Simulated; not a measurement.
**LaSi3Ir (I4mm): from the cell to its phonons**

Symmetry: I4mm, No. 107, tetragonal system. The conventional cell has a = 4.254 Å, b = 4.254 Å, c = 9.814 Å, α = 90.00°, β = 90.00°, γ = 90.00°. La has 12 Si at 3.13 to 3.35 Å and 5 Ir at 3.37 to 3.39 Å nearest. Si has 2 Ir at 2.38 Å and 6 Si at 2.59 to 3.01 Å and 4 La at 3.15 to 3.35 Å nearest. Nearest to Si lie 1 Ir at 2.37 Å and 4 Si at 2.59 Å and 4 La at 3.13 Å. Nearest to Ir lie 5 Si at 2.37 to 2.38 Å and 5 La at 3.37 to 3.39 Å. Farther neighbours are not listed.

```yaml
method: DFT PBEsol, scalar-relativistic, plane waves, PAW; PAW set soft_1
program: unnamed code
settings_of_one_run: cutoff 420 eV, 16×16×16 k-mesh, Methfessel-Paxton occupations, smearing width 0.2 eV, PAW set soft 1
cost: 3 runs, 4.9 min in all on 8 threads of AMD EPYC 7B13 (Zen 3), shared host (the runs of this entry)
notes: With no gap, or one that is small against the smearing, the frequencies hang on the k mesh and the smearing, most of all near Kohn anomalies. Spin-orbit coupling is left out, which can matter for the heavy elements here. The PAW files were made for PBE and serve the other functionals too. These are harmonic frequencies at zero temperature: anharmonic shifts, linewidths and thermal expansion are left out.
space_group_after_relaxation_within_0p01_a: I4mm
volume_per_atom: 17.8 Å³
electronic_character: no gap on this mesh
highest_optical_mode_at_the_zone_centre_no_lo_to_term: 386 cm⁻¹
lowest_optical_zone_centre_mode: 116 cm⁻¹
imaginary_modes_at_gamma_the_only_wavevector_solved: none
```

The structure is stable against zone-centre distortions, since no mode there is imaginary; runs at other wavevectors are not part of this account. The optical modes at Γ span 116 to 386 cm⁻¹.

[Logs are printed without paths, hosts, clocks, repeated set-up lines and the standing remarks that a program may print on its own settings, such as how far it seeks lower states.]

[Hosts, paths, dates, database ids (printed as entryN), source tags and the programs' standing remarks are cut or masked in the printed files.]
